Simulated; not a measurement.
**MgO (Fm-3m): V_Mg, q = 0**

Aim: the structure, spin and electronic states of V_Mg in MgO (Fm-3m) with charge 0. The model is a cell of 54 host atoms with 1 Mg taken out.

Main program and level: unnamed code; plane-wave PAW DFT, r2SCAN; relaxation and single points of a defect supercell.

**1. The structure**

The cell holds 53 atoms: 26 Mg and 27 O. Cell: a = 8.925 Å, b = 8.925 Å, c = 8.925 Å, α = 60.0°, β = 60.0°, γ = 60.0°. It derives from MgO (space group Fm-3m). Nearest the centre at fractional (0.667, 0.667, 0.333): O28 at 2.10 Å, O44 at 2.10 Å, O32 at 2.10 Å, O50 at 2.10 Å, O46 at 2.10 Å, O34 at 2.10 Å, Mg35 at 2.98 Å, Mg9 at 2.98 Å.

Structure file:

```xyz
53
Lattice="0.0000 6.3112 6.3112 6.3112 0.0000 6.3112 6.3112 6.3112 0.0000" Properties=species:S:1:pos:R:3 pbc="T T T"
Mg    0.0000    0.0000    0.0000
O     2.1037    2.1037    2.1037
Mg    2.1037    2.1037    0.0000
O     4.2075    4.2075    2.1037
Mg    4.2075    4.2075    0.0000
O     6.3112    6.3112    2.1037
Mg    2.1037    0.0000    2.1037
O     4.2075    2.1037    4.2075
Mg    4.2075    2.1037    2.1037
O     6.3112    4.2075    4.2075
Mg    6.3112    4.2075    2.1037
O     8.4150    6.3112    4.2075
Mg    4.2075    0.0000    4.2075
O     6.3112    2.1037    6.3112
Mg    6.3112    2.1037    4.2075
O     8.4150    4.2075    6.3112
Mg    8.4150    4.2075    4.2075
O    10.5187    6.3112    6.3112
Mg    0.0000    2.1037    2.1037
O     2.1037    4.2075    4.2075
Mg    2.1037    4.2075    2.1037
O     4.2075    6.3112    4.2075
Mg    4.2075    6.3112    2.1037
O     6.3112    8.4150    4.2075
Mg    2.1037    2.1037    4.2075
O     4.2075    4.2075    6.3112
Mg    4.2075    4.2075    4.2075
O     6.3112    6.3112    6.3112
Mg    6.3112    6.3112    4.2075
O     8.4150    8.4150    6.3112
Mg    4.2075    2.1037    6.3112
O     6.3112    4.2075    8.4150
Mg    6.3112    4.2075    6.3112
O     8.4150    6.3112    8.4150
Mg    8.4150    6.3112    6.3112
O    10.5187    8.4150    8.4150
Mg    0.0000    4.2075    4.2075
O     2.1037    6.3112    6.3112
Mg    2.1037    6.3112    4.2075
O     4.2075    8.4150    6.3112
Mg    4.2075    8.4150    4.2075
O     6.3112   10.5187    6.3112
Mg    2.1037    4.2075    6.3112
O     4.2075    6.3112    8.4150
Mg    4.2075    6.3112    6.3112
O     6.3112    8.4150    8.4150
Mg    6.3112    8.4150    6.3112
O     8.4150   10.5187    8.4150
Mg    4.2075    4.2075    8.4150
O     6.3112    6.3112   10.5187
O     8.4150    8.4150   10.5187
Mg    8.4150    8.4150    8.4150
O    10.5187   10.5187   10.5187
```

The host's dielectric constants go in as inputs: 3.24 for the electrons alone, 10.37 with the ions, from a response run on this crystal (DFPT, PBEsol) at that run's own cell.

The cell's shortest repeat is 8.9 Å.

The run is spin-polarised, with the moment locked to 2 μB.

**2. Relaxation, r2SCAN**

Each atom starts 0.05 Å or so off its site in a random direction: a symmetric start keeps its symmetry, and would miss off-centre moves and Jahn–Teller distortions. Forces are taken at one point at (¼, ¼, ¼). The moment is locked at 2 μB to get this spin state; other moments, where tried, are runs of their own.

The input, q0_M2.relax/input.yaml:

```yaml
crystal:
  lattice:
    - [0.0, 2.10374764, 2.10374764]
    - [2.10374764, 0.0, 2.10374764]
    - [2.10374764, 2.10374764, 0.0]
  atoms:
    - { symbol: Mg, position: [0.0, 0.0, 0.0] }
    - { symbol: O, position: [0.5, 0.5, 0.5] }
  supercell: [3, 3, 3]
  defects: [{ vacancy: 50 }]
basis:
  ecutwfc: 500
  xc_grid: 2
hamiltonian:
  xc: r2scan
  pseudopotentials: { kind: paw, paw: { folder: soft_1 } }
kpoints:
  mp_grid: { grid: [1, 1, 1], shift: [0.25, 0.25, 0.25] }
magnetization:
  spin_polarized: true
  initial_magnetization: 2
  spin_locking: { lock_magnetization: hard }
scf:
  occupations: { method: fixed }
  max_iter: 80
output:
  forces: true
  charged_corrections: { epsilon: 3.24, static_epsilon: 10.37 }
relax:
  f_tol: 0.02
  max_steps: 80
  random_displacement: { amplitude: 0.05, seed: 5111 }
checkpoint:
  write: "../q0_M2.relax.run"
  compress: false
  write_wavefunctions: true
  write_every: 100000
```

Run with:

```
dft run input.yaml --threads 4 --pin off --max-ram 15073MiB --backend cpu --events-out ev --progress --plain --runs-dir out
```

Numbers of over 12 decimals in the logs are rounded to 6 here.

The program printed:

```text
[... repeated set-up lines and file paths are left out, and long positions are rounded to six places ...]
Warning: This run holds its total moment fixed (magnetization.spin_locking.lock_magnetization: hard) and mixes its density by anderson or broyden (scf.mixing.algorithm, typed or taken by auto). [...]
Engine: dft, aarch64-unknown-linux-gnu
Pseudopotentials: kind: paw
Pseudopotential: Mg, paw, valence charge 10, recommended cutoff 500 eV (meta_gga), soft_1/Mg.paw
Pseudopotential: O, paw, valence charge 6, recommended cutoff 500 eV (meta_gga), soft_1/O.paw
Functional definition: r2SCAN
  parameter k0 = 0.174
  parameter k1 = 0.065
  parameter a1 = 4.9479
  exchange = r2scan_x(k0 = k0, k1 = k1, a1 = a1)
  correlation = r2scan_c
Crystal: 53 atoms, lattice volume = 502.776 Å³
Basis set: ecut = 500 eV, 12675 PW (Γ), exchange–correlation on 144×144×144 points (8 copies of the dense FFT grid, shifted against one another)
Bands: 265, of which v1, the nominal top of the filled ones, is band 211 counted from 1 (210 counted from 0)
Symmetry: 1 space group operations
k-points: 1
Non-local potential: Mg, projectors of the file, l = 0: 3, l = 1: 2, l = 2: 1
Non-local potential: O, projectors of the file, l = 0: 2, l = 1: 2, l = 2: 1
PAW form: soft (Blöchl's): semilocal exchange-correlation on the pseudo side does not see the compensation charge
PAW frozen core: Mg, regenerated for the run's functional (the file was generated under x = pbe(κ = 0.804, μ = 0.219515), c = pbe(β = 0.066725))
PAW frozen core: O, regenerated for the run's functional (the file was generated under x = pbe(κ = 0.804, μ = 0.219515), c = pbe(β = 0.066725))
PAW one-centre angular grid: Mg, 302 points (default); XC on 224 Gauss nodes
PAW one-centre angular grid: O, 302 points (default); XC on 160 Gauss nodes
Initial density: superposition of atomic densities (chi_scale 0.1, normalization cell, long waves kept (reshape's long-wave potential 0.29 eV rms))
Starting moments: Σ|m| = 2 μB on 53 of 53 sites
Initial wavefunctions: pseudopotential atomic-orbital guess
Functional: x = r2scan, c = r2scan; τ floored in thin density (d = 2e-4 eV/Å³)
SCF iter   1: F=—  HF=-65506.865312 eV  |F-HF|=—  |Δ(HF+E_count)|=         —  Δρ=5.05e-2 (↑3.65e-2 ↓5.05e-2)  dr2=2.20e1  dr2_τ=5.07e-1  dr2_m=9.35e-1  M=2.000 μB ∫|m|=2.115 μB  β_m=1.20  ethr=3.10e-3  ⟨swp⟩=5.0  Hψ=1536  notcnv=0  defer=102
preconditioner: auto → Resta (q_TF=auto, 2.650 Å⁻¹)  ε∞=3.1  [insulator: Δε(μ)=0.043 eV  Ē_g=16.838 eV  n_scr=168 (ndim 8)  ℏωp=24.2 eV  f_vac=0.002  ε∞_Penn≈3.1]
spin=Collinear: Resta preconditioning applied to the charge; magnetization (m = ρ↑ − ρ↓) channel mixes plain (no charge-response kernel on spin).
SCF iter   2: F=—  HF=-65511.918344 eV  |F-HF|=—  |Δ(HF+E_count)|=    5.05e0  Δρ=2.92e-2 (↑2.92e-2 ↓2.78e-2)  dr2=1.05e1  dr2_τ=9.03e-2  dr2_m=1.07e-2  M=2.000 μB ∫|m|=2.278 μB  β_m=1.20  ethr=3.10e-3  ⟨swp⟩=3.0  Hψ=998  notcnv=0  defer=98  κ⁻¹=1.0e0(r=1)
SCF iter   3: F=—  HF=-65515.517669 eV  |F-HF|=—  |Δ(HF+E_count)|=    3.60e0  Δρ=3.31e-2 (↑1.28e-2 ↓3.31e-2)  dr2=8.52e0  dr2_τ=1.48e-1  dr2_m=9.94e-1  M=2.000 μB ∫|m|=2.434 μB  β_m=1.20  ethr=2.48e-3  ⟨swp⟩=2.5  Hψ=873  notcnv=0  defer=102  κ⁻¹=1.3e-1(r=2)
SCF iter   4: F=—  HF=-65515.639975 eV  |F-HF|=—  |Δ(HF+E_count)|=   1.22e-1  Δρ=2.55e-2 (↑1.25e-2 ↓2.55e-2)  dr2=6.27e0  dr2_τ=7.67e-2  dr2_m=4.24e-1  M=2.000 μB ∫|m|=2.375 μB  β_m=1.20  ethr=2.02e-3  ⟨swp⟩=2.0  Hψ=507  notcnv=0  defer=101  κ⁻¹=1.4e-2(r=3)
SCF iter   5: F=—  HF=-65516.247944 eV  |F-HF|=—  |Δ(HF+E_count)|=   6.08e-1  Δρ=2.25e-2 (↑8.51e-3 ↓2.25e-2)  dr2=3.54e0  dr2_τ=8.07e-2  dr2_m=5.64e-1  M=2.000 μB ∫|m|=2.330 μB  β_m=1.20  ethr=1.49e-3  ⟨swp⟩=2.0  Hψ=665  notcnv=0  defer=104  κ⁻¹=5.0e-3(r=4)
SCF iter   6: F=—  HF=-65516.700726 eV  |F-HF|=—  |Δ(HF+E_count)|=   4.53e-1  Δρ=1.38e-2 (↑4.30e-3 ↓1.38e-2)  dr2=1.38e0  dr2_τ=2.48e-2  dr2_m=2.04e-1  M=2.000 μB ∫|m|=2.300 μB  β_m=1.20  ethr=8.38e-4  ⟨swp⟩=2.0  Hψ=613  notcnv=0  defer=104  κ⁻¹=4.1e-3(r=5)
SCF iter   7: F=—  HF=-65516.740797 eV  |F-HF|=—  |Δ(HF+E_count)|=   4.01e-2  Δρ=1.20e-2 (↑3.88e-3 ↓1.20e-2)  dr2=1.15e0  dr2_τ=1.76e-2  dr2_m=1.37e-1  M=2.000 μB ∫|m|=2.291 μB  β_m=1.20  ethr=3.26e-4  ⟨swp⟩=1.5  Hψ=568  notcnv=0  defer=103  κ⁻¹=1.2e-3(r=6)
SCF iter   8: F=—  HF=-65516.879333 eV  |F-HF|=—  |Δ(HF+E_count)|=   1.39e-1  Δρ=1.79e-2 (↑2.54e-3 ↓1.79e-2)  dr2=2.23e0  dr2_τ=4.00e-2  dr2_m=3.73e-1  M=2.000 μB ∫|m|=2.329 μB  β_m=1.20  ethr=2.73e-4  ⟨swp⟩=2.5  Hψ=543  notcnv=0  defer=104  κ⁻¹=4.3e-4(r=7)
SCF iter   9: F=—  HF=-65516.826766 eV  |F-HF|=—  |Δ(HF+E_count)|=   5.26e-2  Δρ=1.28e-2 (↑2.01e-3 ↓1.28e-2)  dr2=1.17e0  dr2_τ=1.83e-2  dr2_m=1.83e-1  M=2.000 μB ∫|m|=2.295 μB  β_m=1.20  ethr=2.73e-4  ⟨swp⟩=2.0  Hψ=527  notcnv=0  defer=104  κ⁻¹=3.3e-4(r=8)
SCF iter  10: F=—  HF=-65516.814437 eV  |F-HF|=—  |Δ(HF+E_count)|=   1.23e-2  Δρ=9.52e-3 (↑1.88e-3 ↓9.52e-3)  dr2=6.56e-1  dr2_τ=1.01e-2  dr2_m=9.84e-2  M=2.000 μB ∫|m|=2.283 μB  β_m=1.20  ethr=2.73e-4  ⟨swp⟩=1.0  Hψ=497  notcnv=0  defer=97  κ⁻¹=3.0e-4(r=8)
SCF iter  11: F=—  HF=-65516.807808 eV  |F-HF|=—  |Δ(HF+E_count)|=   6.63e-3  Δρ=3.01e-3 (↑1.63e-3 ↓3.01e-3)  dr2=4.74e-2  dr2_τ=1.27e-3  dr2_m=1.00e-2  M=2.000 μB ∫|m|=2.273 μB  β_m=1.20  ethr=1.55e-4  ⟨swp⟩=2.0  Hψ=439  notcnv=0  defer=104  κ⁻¹=4.8e-4(r=8)
SCF iter  12: F=—  HF=-65516.820386 eV  |F-HF|=—  |Δ(HF+E_count)|=   1.26e-2  Δρ=3.99e-3 (↑1.19e-3 ↓3.99e-3)  dr2=1.19e-1  dr2_τ=1.74e-3  dr2_m=1.58e-2  M=2.000 μB ∫|m|=2.276 μB  β_m=1.20  ethr=1.12e-5  ⟨swp⟩=2.0  Hψ=625  notcnv=0  defer=104  κ⁻¹=9.5e-5(r=8)
SCF iter  13: F=—  HF=-65516.825111 eV  |F-HF|=—  |Δ(HF+E_count)|=   4.72e-3  Δρ=6.90e-3 (↑1.04e-3 ↓6.90e-3)  dr2=3.63e-1  dr2_τ=5.92e-3  dr2_m=5.39e-2  M=2.000 μB ∫|m|=2.279 μB  β_m=1.20  ethr=1.12e-5  ⟨swp⟩=2.0  Hψ=612  notcnv=0  defer=104  κ⁻¹=1.8e-4(r=8)
SCF iter  14: F=—  HF=-65516.824849 eV  |F-HF|=—  |Δ(HF+E_count)|=   2.62e-4  Δρ=4.53e-3 (↑5.94e-4 ↓4.53e-3)  dr2=1.39e-1  dr2_τ=2.17e-3  dr2_m=2.32e-2  M=2.000 μB ∫|m|=2.275 μB  β_m=1.20  ethr=1.12e-5  ⟨swp⟩=2.0  Hψ=597  notcnv=0  defer=104  κ⁻¹=2.0e-4(r=8)
SCF iter  15: F=—  HF=-65516.827493 eV  |F-HF|=—  |Δ(HF+E_count)|=   2.64e-3  Δρ=6.14e-3 (↑5.87e-4 ↓6.14e-3)  dr2=2.90e-1  dr2_τ=4.55e-3  dr2_m=4.24e-2  M=2.000 μB ∫|m|=2.274 μB  β_m=1.20  ethr=1.12e-5  ⟨swp⟩=2.0  Hψ=546  notcnv=0  defer=104  κ⁻¹=1.4e-4(r=8)
SCF iter  16: F=—  HF=-65516.824214 eV  |F-HF|=—  |Δ(HF+E_count)|=   3.28e-3  Δρ=2.22e-3 (↑4.05e-4 ↓2.22e-3)  dr2=2.98e-2  dr2_τ=4.88e-4  dr2_m=5.34e-3  M=2.000 μB ∫|m|=2.269 μB  β_m=1.20  ethr=1.12e-5  ⟨swp⟩=2.0  Hψ=445  notcnv=0  defer=104  κ⁻¹=1.5e-4(r=8)
[...]
SCF iter   7: F=—  HF=-65518.218449 eV  |F-HF|=—  |Δ(HF+E_count)|=   1.72e-5  Δρ=5.72e-5 (↑1.60e-5 ↓5.72e-5)  dr2=2.60e-5  dr2_τ=3.92e-7  dr2_m=3.37e-6  M=2.000 μB ∫|m|=2.268 μB  β_m=1.20  ethr=1.13e-7  ⟨swp⟩=1.0  Hψ=435  notcnv=0  defer=95  κ⁻¹=7.6e-5(r=6)
SCF iter   8: F=—  HF=-65518.219031 eV  |F-HF|=—  |Δ(HF+E_count)|=   5.82e-4  Δρ=2.61e-5 (↑6.39e-6 ↓2.61e-5)  dr2=4.86e-6  dr2_τ=7.71e-8  dr2_m=6.62e-7  M=2.000 μB ∫|m|=2.268 μB  β_m=1.20  ethr=6.16e-9  ⟨swp⟩=1.5  Hψ=516  notcnv=0  defer=95  κ⁻¹=1.9e-5(r=7)
SCF iter   9: F=—  HF=-65518.219031 eV  |F-HF|=—  |Δ(HF+E_count)|=   6.30e-8  Δρ=1.42e-5 (↑4.11e-6 ↓1.42e-5)  dr2=1.39e-6  dr2_τ=2.03e-8  dr2_m=1.79e-7  M=2.000 μB ∫|m|=2.268 μB  β_m=1.20  ethr=1.15e-9  ⟨swp⟩=1.0  Hψ=435  notcnv=0  defer=95  κ⁻¹=8.3e-6(r=8)
SCF iter  10: F=—  HF=-65518.219031 eV  |F-HF|=—  |Δ(HF+E_count)|=   4.43e-8  Δρ=1.19e-5 (↑2.80e-6 ↓1.19e-5)  dr2=9.66e-7  dr2_τ=1.34e-8  dr2_m=1.31e-7  M=2.000 μB ∫|m|=2.268 μB  β_m=1.20  ethr=3.29e-10  ⟨swp⟩=1.0  Hψ=435  notcnv=0  defer=95  κ⁻¹=2.0e-6(r=8)
SCF iter  11: F=—  HF=-65518.219031 eV  |F-HF|=—  |Δ(HF+E_count)|=   2.11e-8  Δρ=7.05e-6 (↑1.33e-6 ↓7.05e-6)  dr2=3.31e-7  dr2_τ=5.70e-9  dr2_m=5.56e-8  M=2.000 μB ∫|m|=2.268 μB  β_m=1.20  ethr=2.29e-10  ⟨swp⟩=1.5  Hψ=436  notcnv=0  defer=95  κ⁻¹=1.8e-6(r=8)
SCF iter  12: F=—  HF=-65518.219031 eV  |F-HF|=—  |Δ(HF+E_count)|=   5.39e-9  Δρ=3.70e-6 (↑1.20e-6 ↓3.70e-6)  dr2=9.48e-8  dr2_τ=1.45e-9  dr2_m=1.24e-8  M=2.000 μB ∫|m|=2.268 μB  β_m=1.20  ethr=2.37e-11  ⟨swp⟩=2.0  Hψ=1166  notcnv=0  κ⁻¹=8.5e-7(r=8)
SCF iter  13: F=—  HF=-65518.219031 eV  |F-HF|=—  |Δ(HF+E_count)|=   4.97e-9  Δρ=2.25e-6 (↑5.85e-7 ↓2.25e-6)  dr2=3.57e-8  dr2_τ=6.42e-10  dr2_m=5.54e-9  M=2.000 μB ∫|m|=2.268 μB  β_m=1.20  ethr=2.25e-11  ⟨swp⟩=3.0  Hψ=1101  notcnv=0  κ⁻¹=6.8e-7(r=8)
SCF iter  14: F=-65518.219031 eV  HF=-65518.219031 eV  |F-HF|=8.51e-10  |Δ(HF+E_count)|=  1.09e-10  Δρ=7.54e-7 (↑3.69e-7 ↓7.54e-7)  dr2=3.82e-9  dr2_τ=7.21e-11  dr2_m=4.42e-10  M=2.000 μB ∫|m|=2.268 μB  ethr=8.47e-12  ⟨swp⟩=2.0  Hψ=927  notcnv=0
SCF 8 converged in 14 iterations: F = -65518.219031 eV  dr2 = 3.82e-9
relax step   8: F+E_penalty+E_count = -65518.21903082 eV  Δ(F+E_penalty+E_count) = -1.472e-4 eV  max|allowed force component| = 6.316e-3 eV/Å  Δτ_max = 0.0016 Å  (14 SCF iters, accepted)
NSCF: frozen V_eff on 1 k-points
the band table was solved once a step of the walk had ended and its energy, with any forces and stress, was formed, with the checks that follow a solve (2217 applications of the Hamiltonian). They found nothing against the state; [...]
iter 1 solved again at ethr=1.00e-12 eV; its pass at ethr=3.10e-3 eV (dr2=3.65e-9 eV) is discarded
SCF iter   1: F=—  HF=-65518.219031 eV  |F-HF|=—  |Δ(HF+E_count)|=         —  Δρ=7.55e-7 (↑3.68e-7 ↓7.55e-7)  dr2=3.83e-9  dr2_τ=7.26e-11  dr2_m=4.40e-10  M=2.000 μB ∫|m|=2.268 μB  β_m=1.20  ethr=1.00e-12  ⟨swp⟩=2.5  Hψ=1949  notcnv=0
SCF iter   2: F=—  HF=-65518.219031 eV  |F-HF|=—  |Δ(HF+E_count)|=  3.20e-10  Δρ=1.03e-6 (↑3.50e-7 ↓1.03e-6)  dr2=7.40e-9  dr2_τ=1.57e-10  dr2_m=1.25e-9  M=2.000 μB ∫|m|=2.268 μB  β_m=1.20  ethr=1.00e-12  ⟨swp⟩=2.0  Hψ=919  notcnv=0  κ⁻¹=1.0e0(r=1)
SCF iter   3: F=-65518.219031 eV  HF=-65518.219031 eV  |F-HF|=3.93e-10  |Δ(HF+E_count)|=  5.09e-11  Δρ=3.76e-7 (↑3.09e-7 ↓3.76e-7)  dr2=1.12e-9  dr2_τ=2.28e-11  dr2_m=5.53e-11  M=2.000 μB ∫|m|=2.268 μB  ethr=1.00e-12  ⟨swp⟩=2.0  Hψ=924  notcnv=0
SCF 9 converged in 3 iterations: F = -65518.219031 eV  dr2 = 1.12e-9
NSCF: frozen V_eff on 1 k-points
the band table was solved once a step of the walk had ended and its energy, with any forces and stress, was formed, with the checks that follow a solve (1576 applications of the Hamiltonian). They found nothing against the state; [...]
SCF converged after 3 iterations
Stability not checked: this state was not tested for a lower state beside it, because the mixer in use, unlike msr1, does not test its closes by its own steps (another_mixer; see scf.mixing.algorithm and scf.lower_state_search)
Magnetization: 2.0000 μB (212.0000 up, 210.0000 down)
Absolute magnetization: 2.2665 μB (∫|ρ↑−ρ↓|, with the PAW one-centre terms)
Spin contamination: 0.0043 ħ² per cell (⟨S²⟩ above its minimum at these occupations)
Per-site moments (μB) at R_I (Å): [(0.000467905, 0.830602), (0.078758, 0.866408), (-0.000572419, 0.866408), [... 50 left out ...]
Free energy (F): -65518.219031 eV
Harris-Foulkes:  -65518.219031 eV  (|F-HF|=3.93e-10)
Internal energy: -65518.219031 eV  (E = F + TS)
E sigma→0 (E₀):  -65518.219031 eV
Fermi energy:    7.387209 (↑ 7.158881, ↓ 7.387209) eV
--- Per-component energies (eV) ---
  E_band       = -8292.476640
  E_kinetic    = 6520.052399
  E_local      = -45494.197057  (includes V_loc(G=0)·N_el)
  E_nonlocal   = 6466.992414
  E_hartree    = 15243.943613
  E_xc         = -2632.359470
  E_vxc        = -3793.124432  (∫ρ·V_xc dr)
  E_paw        = -12362.558815  (= ΣΔE_a)
  E_vpaw       = -2723.416671  (= ΣTr[D̂ρ^β])
  E_aug_tail   = 0.007325  (compensation charges beyond the density's cutoff)
  E_vtau       = 243.322232  (kinetic-family band-sum trace: ∫τ·v_τ [+ j·A + Jᵃ·Aᵃ] dr)
  E_ewald      = -33258.555621
  E_core_change = -1.543820  (= ΣΔE_core)
  E_smearing   = -0.000000  (= −TS)
  E_closure    = 0.000000  (closes the sum)
  Σ components = -65518.219031   (vs F -65518.219031, Δ=0.00e0)
--- Forces (eV/Å), atoms counted from 1 ---
  atom   1  Mg    -0.00250911     0.00177944    -0.00552044
  atom   2  O      0.00030042     0.00194536     0.00043753
  [... 25 atoms left out ...]
  atom  28  O     -0.00068683     0.00145513     0.00337689
  [... 3 atoms left out ...]
  atom  32  O     -0.00110473    -0.00043703     0.00135234
  [... 1 atom left out ...]
  atom  34  O     -0.00287412    -0.00226675     0.00124308
  atom  35  Mg     0.00520561    -0.00043452    -0.00265172
  [... 3 atoms left out ...]
  atom  39  Mg    -0.00603176    -0.00074163    -0.00032419
  [... 4 atoms left out ...]
  atom  44  O     -0.00165276    -0.00081290    -0.00055761
  [... 1 atom left out ...]
  atom  46  O     -0.00249125    -0.00162330     0.00001684
  atom  47  Mg    -0.00189408     0.00265322     0.00238912
  [... 2 atoms left out ...]
  atom  50  O      0.00147888     0.00018164     0.00243743
  [... 1 atom left out ...]
  atom  52  Mg     0.00249441     0.00498692     0.00072058
  [... 1 atom left out ...]
  max |Σ_I F_I| component: 1.11e-2 eV/Å
--- Band table (eV) ---
  k-point 0 ↑: bands = ["-67.7072", "-67.7067", "-67.7051", "-67.7047", [... 257 left out ...] "20.8907", "20.8913", "20.9602", "21.1388"]
  k-point 0 ↓: bands = ["-67.7077", "-67.7072", "-67.7056", "-67.7052", [... 257 left out ...] "20.9748", "20.9752", "21.0046", "21.1707"]
--- Relaxed structure (8 steps of the walk, 7 accepted, 0 SCFs on fresh bases) ---
  F+E_penalty+E_count = -65518.21903082 eV   max|allowed force component| = 6.316e-3 eV/Å
  atoms:
    - { symbol: Mg, position: [0.002307, 0.001878, -0.001627] }
    - { symbol: O, position: [0.166911, 0.166703, 0.165858] }
    [... 25 atoms left out ...]
    - { symbol: O, position: [0.490734, 0.490463, 0.508939] }
    [... 3 atoms left out ...]
    - { symbol: O, position: [0.490907, 0.842733, 0.157025] }
    [... 1 atom left out ...]
    - { symbol: O, position: [0.490832, 0.842666, 0.509055] }
    - { symbol: Mg, position: [0.340619, 0.666405, 0.659192] }
    [... 3 atoms left out ...]
    - { symbol: Mg, position: [0.666560, -0.005055, 0.332945] }
    [... 4 atoms left out ...]
    - { symbol: O, position: [0.843041, 0.490678, 0.157074] }
    [... 1 atom left out ...]
    - { symbol: O, position: [0.842892, 0.490522, 0.509006] }
    - { symbol: Mg, position: [0.666504, 0.340189, 0.659342] }
    [... 2 atoms left out ...]
    - { symbol: O, position: [0.842706, 0.842436, 0.156742] }
    [... 1 atom left out ...]
    - { symbol: Mg, position: [0.666815, 0.666617, 0.660211] }
    [... 1 atom left out ...]
```

Elapsed: 5.7 min, on 4 threads of Arm Neoverse V1, shared host; peak memory 2.4 GiB.

The steps of the relaxation:

```
step  energy less that of the first step (eV)  largest force component (eV/Å)
   1                                   0.0000                          1.6292
   2                                  -0.9795                          0.7501
   3                                  -1.3724                          0.1777
   4                                  -1.3904                          0.0713
   5                                  -1.3909                          0.0603
   6                                  -1.3889                          0.0948
   7                                  -1.3929                          0.0246
   8                                  -1.3931                          0.0063
```

Relaxation step 6 was tried and not accepted.

The atoms that moved most (Å, from the sites as typed, ahead of the random displacement, the mean shift of all atoms taken out):

```
atom      dx      dy      dz  length
 O28   0.000   0.000  -0.121   0.121
 O34   0.120   0.001  -0.001   0.120
 O46   0.001   0.119  -0.002   0.119
 O32   0.002  -0.117   0.000   0.117
 O44  -0.116   0.002   0.000   0.116
 O50  -0.001  -0.002   0.115   0.115
Mg35  -0.045   0.000   0.042   0.062
Mg47   0.001  -0.046   0.040   0.061
```

The largest force component ends at 0.0063 eV/Å, within the tolerance of 0.02 eV/Å. The energy fell by 1.39 eV, counted from the randomly displaced start.

The atoms nearest to the centre after the run:

```
atom  distance (Å)
 O34         2.220
 O50         2.220
 O46         2.221
 O32         2.222
 O28         2.222
 O44         2.223
Mg35         2.909
Mg47         2.912
Mg21         2.915
Mg52         2.918
 Mg9         2.919
Mg37         2.921
Mg13         2.923
Mg33         2.923
Mg45         2.927
Mg39         2.928
```

(Part 1 of 2 ends here.)

[Logs are printed without paths, hosts, clocks, repeated set-up lines and the standing remarks that a program may print on its own settings, such as how far it seeks lower states.]

[Hosts, paths, dates, database ids (printed as entryN), source tags and the programs' standing remarks are cut or masked in the printed files.]

[A defect's name tells the site on which it was built; relaxed atoms can leave that site.]

[For some hosts the program warned that the k-mesh of the response run may be too coarse for force constants and the static dielectric constant; such warnings are not shown here.]
